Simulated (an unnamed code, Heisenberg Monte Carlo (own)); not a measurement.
# EuCuAs: checking a spin model with pencil and paper

The couplings of EuCuAs come from one DFT run. What ordering temperature do they give in mean field, and can the program's values be reproduced by hand?

Main program and level: unnamed code; PBE with U = 6 eV on Eu f; plane-wave spin-polarised DFT, collinear, PAW, exchange couplings from one run's states; PAW set soft_1.

## 1. The starting structure

Symmetry: P6_3/mmc, No. 194, hexagonal system. The conventional cell has a = 4.199 Å, b = 4.199 Å, c = 8.334 Å, α = 90.00°, β = 90.00°, γ = 120.00°. Nearest to Eu lie 6 As at 3.20 Å and 6 Cu at 3.20 Å. Nearest to Cu lie 3 As at 2.42 Å and 6 Eu at 3.20 Å. Nearest to As lie 3 Cu at 2.42 Å and 6 Eu at 3.20 Å. Farther neighbours are not listed.

## 2. Given

Contents of input.yaml:

```yaml
crystal:
  lattice:
    - [4.1987926088, 0.0, 0.0]
    - [-2.0993963044, 3.6362610644, 0.0]
    - [0.0, 0.0, 8.33399635]
  atoms:
    - { symbol: Eu, position: [0.0, 0.0, 0.5], spin: 6.9 }
    - { symbol: Eu, position: [0.0, 0.0, 0.0], spin: 6.9 }
    - { symbol: Cu, position: [0.66666667, 0.33333333, 0.25] }
    - { symbol: Cu, position: [0.33333333, 0.66666667, 0.75] }
    - { symbol: As, position: [0.33333333, 0.66666667, 0.25] }
    - { symbol: As, position: [0.66666667, 0.33333333, 0.75] }
magnetization:
  spin_polarized: true
kpoints:
  mp_grid: { grid: [8, 8, 4] }
  band_path:
    path:
      - [0.0, 0.0, 0.0]
      - [0.5, 0.0, 0.0]
      - [0.3333333333, 0.3333333333, 0.0]
      - [0.0, 0.0, 0.0]
      - [0.0, 0.0, 0.5]
      - [0.5, 0.0, 0.5]
      - [0.3333333333, 0.3333333333, 0.5]
    npoints: 11
hamiltonian:
  xc: pbe
  hubbard:
    sites: [{ species: Eu, l: f, u_eff: 6.0 }]
    projectors: ortho-atomic
  pseudopotentials: { kind: paw, paw: { folder: soft_1 } }
scf:
  occupations: { method: fermi_dirac, width: 0.05 }
  lower_state_search: "off"
output:
  write_bands: true
  eigenstates:
    nscf_kmesh: { grid: [10, 10, 4] }
    top_band: c153
    exchange_couplings: { magnetic: [{ species: Eu }] }
checkpoint:
  read: ground.run
```

Command:

```
dft run input.yaml --threads 4 --pin off --max-ram 15360MiB --backend cpu --events-out ev --progress --plain --runs-dir out
```

Numbers of over 12 decimals in the logs are rounded to 6 here.

Log:

```text
[...]
k-point 1 ↑: bands = [... 47 lower, 10.7542, 10.7558, 10.7703, 10.7703, 10.7743, 10.7750, 11.2957, 12.0372, ... 15 higher]
  k-point 2 ↑: bands = [... 47 lower, 10.7607, 10.7607, 10.7607, 10.7746, 10.7746, 10.8805, 10.8805, 12.4045, ... 15 higher]
  k-point 29 ↓: bands = [... 47 lower, 16.2804, 17.0703, 17.0703, 17.6108, 17.6108, 18.1502, 18.1502, 19.1381, ... 15 higher]
Occupation matrices written to <dir>
[key lines of the parts left out:]
SCF converged after 2 iterations
Magnetization: 14.0456 μB (58.0228 up, 43.9772 down)
Free energy (F): -40500.887051 eV
Fermi energy:    12.530636 eV
```

Run time: 10 min. Hardware: 4 threads of Arm Neoverse V2, shared host; peak memory 4 GiB; 41 min of CPU time.

This run about the ferromagnetic state, at constrained moments, gave the couplings below. The convention is E = −Σ J_ij e_i·e_j over ordered pairs of unit vectors, so every pair counts twice and J > 0 favours parallel moments. The Eu atoms that carry the moments see the same couplings, so one of them stands for all; s is +1 for neighbours whose moment is parallel in this state and −1 for opposed ones.

| distance (Å) | neighbours z | s | J (meV) |
| --- | --- | --- | --- |
| 4.17 | 2 | +1 | 0.33 |
| 4.20 | 6 | +1 | 0.471 |
| 5.92 | 12 | +1 | 0.00593 |
| 7.27 | 6 | +1 | -0.0235 |
| 8.33 | 2 | +1 | 0.0198 |
| 8.38 | 12 | +1 | 0.0617 |
| 8.40 | 6 | +1 | 0.0406 |
| 9.33 | 12 | +1 | 3e-05 |
| 9.37 | 12 | +1 | 0.00688 |
| 11.06 | 6 | +1 | -0.0151 |
| 11.06 | 6 | +1 | 0.0014 |

Shells beyond 11.06 Å are left out: from this cut on the running sum stays, over the next shells, within 2.5 % of the sum out to 11.8 Å, so closeness to the program's value is partly built in; the exercise shows the formula.

## 3. Mean-field temperature

Replace the neighbours of one spin by their thermal mean, ⟨e_j⟩ = s_j m ẑ. Since each pair enters the energy twice, the spin feels E = −h e_z with h = 2 J₀ m and J₀ = Σ z s J. A classical unit vector in this field has m = L(h/k_BT), and the Langevin function starts as L(x) ≈ x/3. A solution with m ≠ 0 first appears where 2 J₀/(3 k_BT) = 1.

| distance (Å) | z × s × J | term (meV) | running J₀ (meV) | 2 J₀/3k_B (K) |
| --- | --- | --- | --- | --- |
| 4.17 | 2 × (+1) × (0.33) | 0.66 | 0.66 | 5.11 |
| 4.20 | 6 × (+1) × (0.471) | 2.83 | 3.49 | 27.0 |
| 5.92 | 12 × (+1) × (0.00593) | 0.0712 | 3.56 | 27.5 |
| 7.27 | 6 × (+1) × (-0.0235) | -0.141 | 3.42 | 26.4 |
| 8.33 | 2 × (+1) × (0.0198) | 0.0396 | 3.46 | 26.7 |
| 8.38 | 12 × (+1) × (0.0617) | 0.740 | 4.20 | 32.5 |
| 8.40 | 6 × (+1) × (0.0406) | 0.244 | 4.44 | 34.3 |
| 9.33 | 12 × (+1) × (3e-05) | 3.6e-4 | 4.44 | 34.4 |
| 9.37 | 12 × (+1) × (0.00688) | 0.0826 | 4.52 | 35.0 |
| 11.06 | 6 × (+1) × (-0.0151) | -0.0906 | 4.43 | 34.3 |
| 11.06 | 6 × (+1) × (0.0014) | 0.0084 | 4.44 | 34.4 |

With k_B = 0.08617 meV/K: T = 2 × 4.440 / (3 × 0.08617) = 34.4 K. The program, summing all shells, gives 35.6 K.

## 4. Energies of other orders

The energy of a collinear order is −Σ z s J a spin, with the signs s of that order. Summed by program over every pair out to 11.8 Å, against the free energies of self-consistent runs at a smearing of 0.05 eV (meV a magnetic atom, above «ferro ++»; q in fractions of the reciprocal vectors of the smallest cell):

| typed order | from the couplings | self-consistent | largest moment (μB) |
| --- | --- | --- | --- |
| antiferro q=(0,0,1/2) +−+− | 1.46 | 1.14 | 6.91 |
| antiferro +− | 3.11 | 2.57 | 6.92 |
| antiferro q=(0,1/2,0) +−+− | 4.69 | 4.54 | 6.91 |
| antiferro q=(0,1/2,0) +−−+ | 5.64 | 5.36 | 6.91 |

## 5. Results

```json
{
 "J₀ from the table": "4.44 meV",
 "mean-field temperature by hand": "34.4 K",
 "mean-field temperature of the program": "35.6 K"
}
```

**Reading.** The table gives J₀ = 4.44 meV and a mean-field temperature of 34.4 K, 3.5 % from the program's value. Summed by distance, the neighbours at 4.20 Å support the order most, with 2.83 meV. The negative terms, 2 of 11, work against the order and lower J₀ by 0.232 meV together. The couplings miss the energies of the other orders by up to 29 %; leaving out the last 1 Å of pairs moves the sums by up to 0.169 meV. Fluctuations lower the estimate: 28.7 K by Tyablikov, 27.0 K by Monte Carlo (own code), smoothed heat-capacity peak and 29.6 K by its susceptibility peak, against 35.6 K in mean field. The measured 15.7 K (Neel temperature from heat-capacity anomaly; “Interplay between Magnetism and Topology: Large Topological Hall Effect in an Antiferromagnetic Topological Insulator, EuCuAs” (2023, pmc:10273232)) is not set against the computed temperatures: the state computed is of another kind than the measured one, or its couplings lead away from it.

Caveats: This exercise is set only for crystals whose listed pairs give the program's mean-field value within 4 %, so that agreement is no test of the method. Temperatures are for classical spins of fixed length. Couplings of f moments are uncertain: rigid ones can be several times the constrained ones, and both can miss. The cell is a computed entry of a database, at its computed volume; whether it is the phase that this substance takes at low temperature was not checked, so the results belong to this structure alone. The program's own search for lower states was off in the run that this rests on. The 4f shell is half filled, so it carries no orbital moment to first order.

[Logs and program files are shortened in this print: banners, set-up blocks, solver, clock and traceback lines can be left out without a mark of their own.]

[Logs are printed without paths, hosts, clocks, repeated set-up lines and the standing remarks that a program may print on its own settings, such as how far it seeks lower states.]

[Hosts, paths, dates, database ids (printed as entryN), source tags and the programs' standing remarks are cut or masked in the printed files.]

[Where a cell is said to come from a database of computed structures, the database is the Materials Project.]
